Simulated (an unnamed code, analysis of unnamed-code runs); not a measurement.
## Charge state 0 of Li_i (8-fold void) in LiCl (Fm-3m)

How does the lattice of LiCl (Fm-3m) respond to Li_i (8-fold void) at charge 0, and which states lie at the filling edge? The model is a cell of 54 host atoms with 1 Li put in.

Calculated with the unnamed code; plane-wave PAW DFT, PBE; relaxation and single points of a defect supercell.

## Step 1: Set-up

The cell holds 55 atoms: 28 Li and 27 Cl. Cell: a = 10.923 Å, b = 10.923 Å, c = 10.923 Å, α = 60.0°, β = 60.0°, γ = 60.0°. It derives from LiCl (space group Fm-3m). Nearest the centre at fractional (0.250, 0.917, 0.250): Li55 at 0.00 Å, Li21 at 2.23 Å, Cl2 at 2.23 Å, Cl32 at 2.23 Å, Cl16 at 2.23 Å, Li19 at 2.23 Å, Li3 at 2.23 Å, Cl14 at 2.23 Å.

Structure file:

```xyz
55
Lattice="0.0000 7.7238 7.7238 7.7238 0.0000 7.7238 7.7238 7.7238 0.0000" Properties=species:S:1:pos:R:3 pbc="T T T"
Li    0.0000    0.0000    0.0000
Cl    2.5746    2.5746    2.5746
Li    2.5746    2.5746    0.0000
Cl    5.1492    5.1492    2.5746
Li    5.1492    5.1492    0.0000
Cl    7.7238    7.7238    2.5746
Li    2.5746    0.0000    2.5746
Cl    5.1492    2.5746    5.1492
Li    5.1492    2.5746    2.5746
Cl    7.7238    5.1492    5.1492
Li    7.7238    5.1492    2.5746
Cl   10.2984    7.7238    5.1492
Li    5.1492    0.0000    5.1492
Cl    7.7238    2.5746    7.7238
Li    7.7238    2.5746    5.1492
Cl   10.2984    5.1492    7.7238
Li   10.2984    5.1492    5.1492
Cl   12.8730    7.7238    7.7238
Li    0.0000    2.5746    2.5746
Cl    2.5746    5.1492    5.1492
Li    2.5746    5.1492    2.5746
Cl    5.1492    7.7238    5.1492
Li    5.1492    7.7238    2.5746
Cl    7.7238   10.2984    5.1492
Li    2.5746    2.5746    5.1492
Cl    5.1492    5.1492    7.7238
Li    5.1492    5.1492    5.1492
Cl    7.7238    7.7238    7.7238
Li    7.7238    7.7238    5.1492
Cl   10.2984   10.2984    7.7238
Li    5.1492    2.5746    7.7238
Cl    7.7238    5.1492   10.2984
Li    7.7238    5.1492    7.7238
Cl   10.2984    7.7238   10.2984
Li   10.2984    7.7238    7.7238
Cl   12.8730   10.2984   10.2984
Li    0.0000    5.1492    5.1492
Cl    2.5746    7.7238    7.7238
Li    2.5746    7.7238    5.1492
Cl    5.1492   10.2984    7.7238
Li    5.1492   10.2984    5.1492
Cl    7.7238   12.8730    7.7238
Li    2.5746    5.1492    7.7238
Cl    5.1492    7.7238   10.2984
Li    5.1492    7.7238    7.7238
Cl    7.7238   10.2984   10.2984
Li    7.7238   10.2984    7.7238
Cl   10.2984   12.8730   10.2984
Li    5.1492    5.1492   10.2984
Cl    7.7238    7.7238   12.8730
Li    7.7238    7.7238   10.2984
Cl   10.2984   10.2984   12.8730
Li   10.2984   10.2984   10.2984
Cl   12.8730   12.8730   12.8730
Li    9.0111    3.8619    9.0111
```

The host's dielectric constants go in as inputs: 3.15 for the electrons alone, 9.35 with the ions, computed on the host (DFPT, PBEsol, on the LDA cell), and a cell off the functional's own equilibrium shifts the ionic part.

The cell's shortest repeat is 10.9 Å.

The total moment is held at 1 μB.

## Step 2: Relaxing the atoms, PBE

Random displacements of about 0.05 Å break the site symmetry at the start, so that the relaxation can reach a distorted minimum if there is one. Forces are taken at the zone centre alone. The electron count is odd, so at least one spin is unpaired; this run locks the moment at 1 μB.

Input file q0_M1.relax_smeared/input.yaml:

```yaml
crystal:
  lattice:
    - [0.0, 2.57460719, 2.57460719]
    - [2.57460719, 0.0, 2.57460719]
    - [2.57460719, 2.57460719, 0.0]
  atoms:
    - { symbol: Li, position: [0.0, 0.0, 0.0] }
    - { symbol: Cl, position: [0.5, 0.5, 0.5] }
  supercell: [3, 3, 3]
  defects: [{ interstitial: { symbol: Li, position: [0.25, 0.916667, 0.25] } }]
basis:
  ecutwfc: 420
  xc_grid: 2
hamiltonian:
  xc: pbe
  pseudopotentials: { kind: paw, paw: { folder: soft_1 } }
kpoints:
  mp_grid: { grid: [1, 1, 1] }
magnetization:
  spin_polarized: true
  initial_magnetization: 1
  spin_locking: { lock_magnetization: hard }
scf:
  occupations: { method: fermi_dirac, width: 0.01 }
  max_iter: 80
output:
  forces: true
  charged_corrections: { epsilon: 3.15, static_epsilon: 9.35 }
relax:
  f_tol: 0.01
  max_steps: 80
  random_displacement: { amplitude: 0.05, seed: 8422 }
checkpoint:
  write: "../q0_M1.relax_smeared.run"
  compress: false
  write_wavefunctions: true
  write_every: 100000
```

Run with:

```sh
$ dft run input.yaml --threads 4 --pin off --max-ram 7536MiB --backend cpu --events-out ev --progress --plain --runs-dir out
```

Numbers of over 12 decimals in the logs are rounded to 6 here.

Log:

```text
[... repeated set-up lines and file paths are left out, and long positions are rounded to six places ...]
Engine: dft, aarch64-unknown-linux-gnu
Pseudopotentials: kind: paw
Pseudopotential: Li, paw, valence charge 3, recommended cutoff 420 eV (normal), soft_1/Li.paw
Pseudopotential: Cl, paw, valence charge 7, recommended cutoff 420 eV (normal), soft_1/Cl.paw
Functional definition: PBE
  parameter kappa = 0.804
  parameter beta = 0.066725
  exchange = pbe_x(kappa = kappa, mu = beta*pi^2/3)
  correlation = pbe_c(beta = beta)
Crystal: 55 atoms, lattice volume = 921.567 Å³
Basis set: ecut = 420 eV, 18053 PW (Γ), exchange–correlation on 150×150×150 points (8 copies of the dense FFT grid, shifted against one another)
Bands: 192, of which v1, the nominal top of the filled ones, is band 137 counted from 1 (136 counted from 0)
Symmetry: 1 space group operations
k-points: 1
Non-local potential: Li, projectors of the file, l = 0: 3, l = 1: 2, l = 2: 1
Non-local potential: Cl, projectors of the file, l = 0: 2, l = 1: 2, l = 2: 1
PAW form: soft (Blöchl's): semilocal exchange-correlation on the pseudo side does not see the compensation charge
PAW one-centre angular grid: Li, 110 points (default); XC on 96 Gauss nodes
PAW one-centre angular grid: Cl, 110 points (default); XC on 64 Gauss nodes
Initial density: superposition of atomic densities (chi_scale 0.1, normalization cell, long waves kept (reshape's long-wave potential 0.17 eV rms))
Starting moments: Σ|m| = 1 μB on 55 of 55 sites
Initial wavefunctions: pseudopotential atomic-orbital guess
Functional: x = pbe(κ = 0.804, μ = 0.219515), c = pbe(β = 0.066725)
SCF iter   1: F=—  HF=-34971.685970 eV  |F-HF|=—  |Δ(HF+E_count)|=         —  Δρ=1.65e-2 (↑1.44e-2 ↓1.65e-2)  dr2=9.97e0  dr2_m=3.48e-2  M=1.000 μB ∫|m|=1.002 μB  β_m=0.30  ethr=3.10e-3  ⟨swp⟩=10.0  Hψ=1808  notcnv=0  defer=66
preconditioner: auto → Resta (q_TF=auto, 2.228 Å⁻¹)  ε∞=3.6  [insulator: Δε(μ)=0.075 eV  Ē_g=9.707 eV  σ=0.010 eV  W_gap=0.95  n_scr=168 (ndim 8)  ℏωp=15.6 eV  f_vac=0.000  D(μ)=4.40/eV (n_scr^D=14)  ε∞_Penn≈3.6]
spin=Collinear: Resta preconditioning applied to the charge; magnetization (m = ρ↑ − ρ↓) channel mixes plain (no charge-response kernel on spin).
SCF iter   2: F=—  HF=-34971.214181 eV  |F-HF|=—  |Δ(HF+E_count)|=   4.72e-1  Δρ=1.19e-2 (↑1.01e-2 ↓1.19e-2)  dr2=4.35e0  dr2_m=1.14e-2  M=1.000 μB ∫|m|=1.010 μB  β_m=0.60  ethr=3.10e-3  ⟨swp⟩=3.0  Hψ=461  notcnv=0  defer=96
SCF iter   3: F=—  HF=-34970.952616 eV  |F-HF|=—  |Δ(HF+E_count)|=   2.62e-1  Δρ=2.47e-3 (↑2.40e-3 ↓2.47e-3)  dr2=2.36e-1  dr2_m=9.76e-4  M=1.000 μB ∫|m|=1.046 μB  β_m=0.70  ethr=1.59e-3  ⟨swp⟩=3.5  Hψ=484  notcnv=0  defer=96
SCF iter   4: F=—  HF=-34970.972551 eV  |F-HF|=—  |Δ(HF+E_count)|=   1.99e-2  Δρ=5.73e-4 (↑5.73e-4 ↓5.52e-4)  dr2=1.31e-2  dr2_m=1.06e-4  M=1.000 μB ∫|m|=1.055 μB  β_m=0.78  ethr=8.65e-5  ⟨swp⟩=3.0  Hψ=634  notcnv=0  defer=96
SCF iter   5: F=—  HF=-34970.984328 eV  |F-HF|=—  |Δ(HF+E_count)|=   1.18e-2  Δρ=1.89e-4 (↑1.89e-4 ↓1.86e-4)  dr2=9.87e-4  dr2_m=8.33e-6  M=1.000 μB ∫|m|=1.055 μB  β_m=0.89  ethr=4.79e-6  ⟨swp⟩=2.5  Hψ=549  notcnv=0  defer=96
SCF iter   6: F=—  HF=-34970.985667 eV  |F-HF|=—  |Δ(HF+E_count)|=   1.34e-3  Δρ=3.88e-5 (↑3.88e-5 ↓2.88e-5)  dr2=5.84e-5  dr2_m=7.95e-7  M=1.000 μB ∫|m|=1.054 μB  β_m=0.91  ethr=3.62e-7  ⟨swp⟩=2.0  Hψ=573  notcnv=0  defer=96
SCF iter   7: F=—  HF=-34970.985712 eV  |F-HF|=—  |Δ(HF+E_count)|=   4.51e-5  Δρ=1.24e-5 (↑1.24e-5 ↓9.15e-6)  dr2=7.42e-6  dr2_m=9.81e-8  M=1.000 μB ∫|m|=1.054 μB  β_m=0.95  ethr=2.14e-8  ⟨swp⟩=2.5  Hψ=533  notcnv=0  defer=96
SCF iter   8: F=—  HF=-34970.985714 eV  |F-HF|=—  |Δ(HF+E_count)|=   2.16e-6  Δρ=3.10e-6 (↑3.10e-6 ↓1.93e-6)  dr2=5.72e-7  dr2_m=8.76e-9  M=1.000 μB ∫|m|=1.054 μB  β_m=0.98  ethr=9.16e-10  ⟨swp⟩=4.5  Hψ=1139  notcnv=0
SCF iter   9: F=-34970.985714 eV  HF=-34970.985714 eV  |F-HF|=2.07e-8  |Δ(HF+E_count)|=   4.42e-8  Δρ=1.21e-6 (↑1.21e-6 ↓6.88e-7)  dr2=5.74e-8  dr2_m=1.55e-9  M=1.000 μB ∫|m|=1.054 μB  ethr=2.10e-10  ⟨swp⟩=3.0  Hψ=823  notcnv=0
SCF 1 converged in 9 iterations: F = -34970.985714 eV  dr2 = 5.74e-8
  greatest PAW one-centre occupation: 1.000 electrons in one spin orbital (limit 2), on the Li atom at site 54 (counted from 0), in its partial waves of l = 0
relax step   1: F+E_penalty+E_count = -34970.98571408 eV  Δ(F+E_penalty+E_count) = +0.000e0 eV  max|allowed force component| = 8.427e-1 eV/Å  Δτ_max = 0.0000 Å  (9 SCF iters, dr2 threshold 2.50e-6 eV, accepted)
[... the SCF cycles and remarks between the steps are left out from here to the last step ...]
relax step   2: F+E_penalty+E_count = -34971.89687978 eV  Δ(F+E_penalty+E_count) = -9.112e-1 eV  max|allowed force component| = 4.024e-1 eV/Å  Δτ_max = 0.1988 Å  (6 SCF iters, dr2 threshold 4.44e-5 eV, accepted)
relax step   3: F+E_penalty+E_count = -34972.19766712 eV  Δ(F+E_penalty+E_count) = -3.008e-1 eV  max|allowed force component| = 9.008e-2 eV/Å  Δτ_max = 0.2000 Å  (6 SCF iters, dr2 threshold 1.01e-5 eV, accepted)
relax step   4: F+E_penalty+E_count = -34972.22644794 eV  Δ(F+E_penalty+E_count) = -2.878e-2 eV  max|allowed force component| = 7.387e-3 eV/Å  Δτ_max = 0.0895 Å  (7 SCF iters, dr2 threshold 5.07e-7 eV, accepted)
iter 1 solved again at ethr=9.80e-12 eV; its pass at ethr=3.10e-3 eV (dr2=2.68e-8 eV) is discarded
SCF iter   1: F=—  HF=-34972.226448 eV  |F-HF|=—  |Δ(HF+E_count)|=         —  Δρ=8.56e-7 (↑8.56e-7 ↓8.33e-7)  dr2=2.68e-8  dr2_m=7.84e-10  M=1.000 μB ∫|m|=1.042 μB  β_m=0.30  ethr=9.80e-12  ⟨swp⟩=1.0  Hψ=1083  notcnv=0  defer=91
iter 2 did not close the SCF: its close was put off for a magnetic moment that had not settled (scf_convergence_deferred on its scf_iter line)
SCF iter   2: F=-34972.226448 eV  HF=-34972.226448 eV  |F-HF|=1.42e-8  |Δ(HF+E_count)|=   1.16e-8  Δρ=6.50e-7 (↑6.50e-7 ↓6.24e-7)  dr2=1.61e-8  dr2_m=4.44e-10  M=1.000 μB ∫|m|=1.042 μB  β_m=0.65  ethr=9.80e-12  ⟨swp⟩=2.5  Hψ=666  notcnv=0
SCF iter   3: F=-34972.226448 eV  HF=-34972.226448 eV  |F-HF|=1.89e-10  |Δ(HF+E_count)|=   1.87e-8  Δρ=9.78e-8 (↑9.78e-8 ↓9.33e-8)  dr2=4.78e-10  dr2_m=3.84e-12  M=1.000 μB ∫|m|=1.042 μB  ethr=5.90e-12  ⟨swp⟩=1.5  Hψ=959  notcnv=0
SCF 5 converged in 3 iterations: F = -34972.226448 eV  dr2 = 4.78e-10
relax step   5: F+E_penalty+E_count = -34972.22644795 eV  Δ(F+E_penalty+E_count) = -8.251e-9 eV  max|allowed force component| = 7.382e-3 eV/Å  Δτ_max = 0.0000 Å  (3 SCF iters, accepted)
NSCF: frozen V_eff on 1 k-points
the band table was solved once a step of the walk had ended and its energy, with any forces and stress, was formed, with the checks that follow a solve (2264 applications of the Hamiltonian). They found nothing against the state; [...]
SCF converged after 3 iterations
Magnetization: 1.0000 μB (137.0000 up, 136.0000 down)
Absolute magnetization: 1.0422 μB (∫|ρ↑−ρ↓|, with the PAW one-centre terms)
Spin contamination: 0.0003 ħ² per cell (⟨S²⟩ above its minimum at these occupations)
Per-site moments (μB) at R_I (Å): [(0.00764403, 1.054735), (0.00779633, 0.931001), (0.010389, 0.977347), [... 52 left out ...]
Free energy (F): -34972.226448 eV
Harris-Foulkes:  -34972.226448 eV  (|F-HF|=1.89e-10)
Internal energy: -34972.226448 eV  (E = F + TS)
E sigma→0 (E₀):  -34972.226448 eV
Fermi energy:    7.854479 (↑ 8.117386, ↓ 4.785501) eV
--- Per-component energies (eV) ---
  E_band       = -2870.524371
  E_kinetic    = 4618.574900
  E_local      = -9013.489968  (includes V_loc(G=0)·N_el)
  E_nonlocal   = 293.572212
  E_hartree    = 2654.428994
  E_xc         = -3180.831449
  E_vxc        = -3506.369348  (∫ρ·V_xc dr)
  E_paw        = -18473.567008  (= ΣΔE_a)
  E_vpaw       = -571.680030  (= ΣTr[D̂ρ^β])
  E_aug_tail   = 0.009789  (compensation charges beyond the density's cutoff)
  E_ewald      = -11870.923919
  E_smearing   = -0.000000  (= −TS)
  E_closure    = -0.000000  (closes the sum)
  Σ components = -34972.226448   (vs F -34972.226448, Δ=0.00e0)
--- Forces (eV/Å), atoms counted from 1 ---
  atom   1  Li    -0.00159842     0.00494156    -0.00133414
  atom   2  Cl     0.00211641     0.00163116     0.00171686
  atom   3  Li    -0.00288586     0.00186345     0.00327243
  [... 10 atoms left out ...]
  atom  14  Cl    -0.00044716    -0.00090782    -0.00360238
  [... 1 atom left out ...]
  atom  16  Cl     0.00157194     0.00502469    -0.00264721
  [... 2 atoms left out ...]
  atom  19  Li     0.00388853     0.00236364    -0.00138455
  [... 1 atom left out ...]
  atom  21  Li    -0.00314012    -0.00562529    -0.00463987
  [... 3 atoms left out ...]
  atom  25  Li     0.00220660    -0.00135255    -0.00416687
  [... 6 atoms left out ...]
  atom  32  Cl    -0.00178190     0.00241872     0.00109472
  atom  33  Li     0.00345235    -0.00219549     0.00368994
  [... 21 atoms left out ...]
  atom  55  Li    -0.00213134    -0.00024601    -0.00138510
  max |Σ_I F_I| component: 7.94e-6 eV/Å
--- Band table (eV) ---
  k-point 0 ↑: bands = ["-41.8751", "-41.8746", "-41.8745", "-41.8721", [... 184 left out ...] "12.0249", "12.0264", "12.0271", "12.0773"]
  k-point 0 ↓: bands = ["-41.8565", "-41.8561", "-41.8559", "-41.8532", [... 184 left out ...] "12.0610", "12.0624", "12.0631", "12.1255"]
--- Relaxed structure (5 steps of the walk, 5 accepted, 0 SCFs on fresh bases) ---
  F+E_penalty+E_count = -34972.22644795 eV   max|allowed force component| = 7.382e-3 eV/Å
  atoms:
    - { symbol: Li, position: [-0.000371, -0.000893, -0.002021] }
    - { symbol: Cl, position: [0.166132, 0.169893, 0.164564] }
    - { symbol: Li, position: [-0.051045, 0.016599, 0.350394] }
    [... 10 atoms left out ...]
    - { symbol: Cl, position: [0.167185, 0.831946, 0.164664] }
    [... 1 atom left out ...]
    - { symbol: Cl, position: [0.166233, 0.832188, 0.502193] }
    [... 2 atoms left out ...]
    - { symbol: Li, position: [0.351485, 0.016471, -0.052864] }
    [... 1 atom left out ...]
    - { symbol: Li, position: [0.352223, 0.016618, 0.350403] }
    [... 3 atoms left out ...]
    - { symbol: Li, position: [0.333811, 0.335782, -0.002047] }
    [... 6 atoms left out ...]
    - { symbol: Cl, position: [0.504135, 0.831871, 0.164972] }
    - { symbol: Li, position: [0.351370, 0.614393, 0.349775] }
    [... 21 atoms left out ...]
    - { symbol: Li, position: [0.251042, 0.916833, 0.249141] }
```

Wall time 44 s (4 threads of Arm Neoverse V1, shared host); peak memory 1.3 GiB; 2.7 min of CPU time.

The steps of the relaxation:

| step | energy less that of the first step (eV) | largest force component (eV/Å) |
| --- | --- | --- |
| 1 | 0.0000 | 0.8427 |
| 2 | -0.9112 | 0.4024 |
| 3 | -1.2120 | 0.0901 |
| 4 | -1.2407 | 0.0074 |
| 5 | -1.2407 | 0.0074 |

The atoms that moved most (Å, from the sites as typed, ahead of the random displacement, the mean shift of all atoms taken out):

| atom | dx | dy | dz | length |
| --- | --- | --- | --- | --- |
| Li21 | 0.270 | 0.275 | 0.271 | 0.471 |
| Li19 | -0.272 | -0.270 | 0.264 | 0.465 |
| Li3 | 0.269 | -0.265 | -0.269 | 0.464 |
| Li33 | -0.267 | 0.264 | -0.268 | 0.461 |
| Cl34 | 0.004 | 0.036 | 0.003 | 0.037 |
| Cl6 | -0.006 | -0.036 | 0.004 | 0.037 |
| Cl40 | 0.036 | -0.006 | -0.006 | 0.037 |
| Cl36 | -0.036 | -0.004 | 0.005 | 0.037 |

The largest force component ends at 0.0074 eV/Å, within the tolerance of 0.01 eV/Å. The energy fell by 1.24 eV, counted from the randomly displaced start.

Neighbours of Li55 at the end:

| atom | distance (Å) |
| --- | --- |
| Cl16 | 2.257 |
| Cl2 | 2.257 |
| Cl32 | 2.257 |
| Cl14 | 2.258 |
| Li19 | 2.694 |
| Li3 | 2.694 |
| Li21 | 2.695 |
| Li33 | 2.697 |

[end of part 1 of 2]

[Logs are printed without paths, hosts, clocks, repeated set-up lines and the standing remarks that a program may print on its own settings, such as how far it seeks lower states.]

[Hosts, paths, dates, database ids (printed as entryN), source tags and the programs' standing remarks are cut or masked in the printed files.]

[A defect's name tells the site on which it was built; relaxed atoms can leave that site.]

[For some hosts the program warned that the k-mesh of the response run may be too coarse for force constants and the static dielectric constant; such warnings are not shown here.]
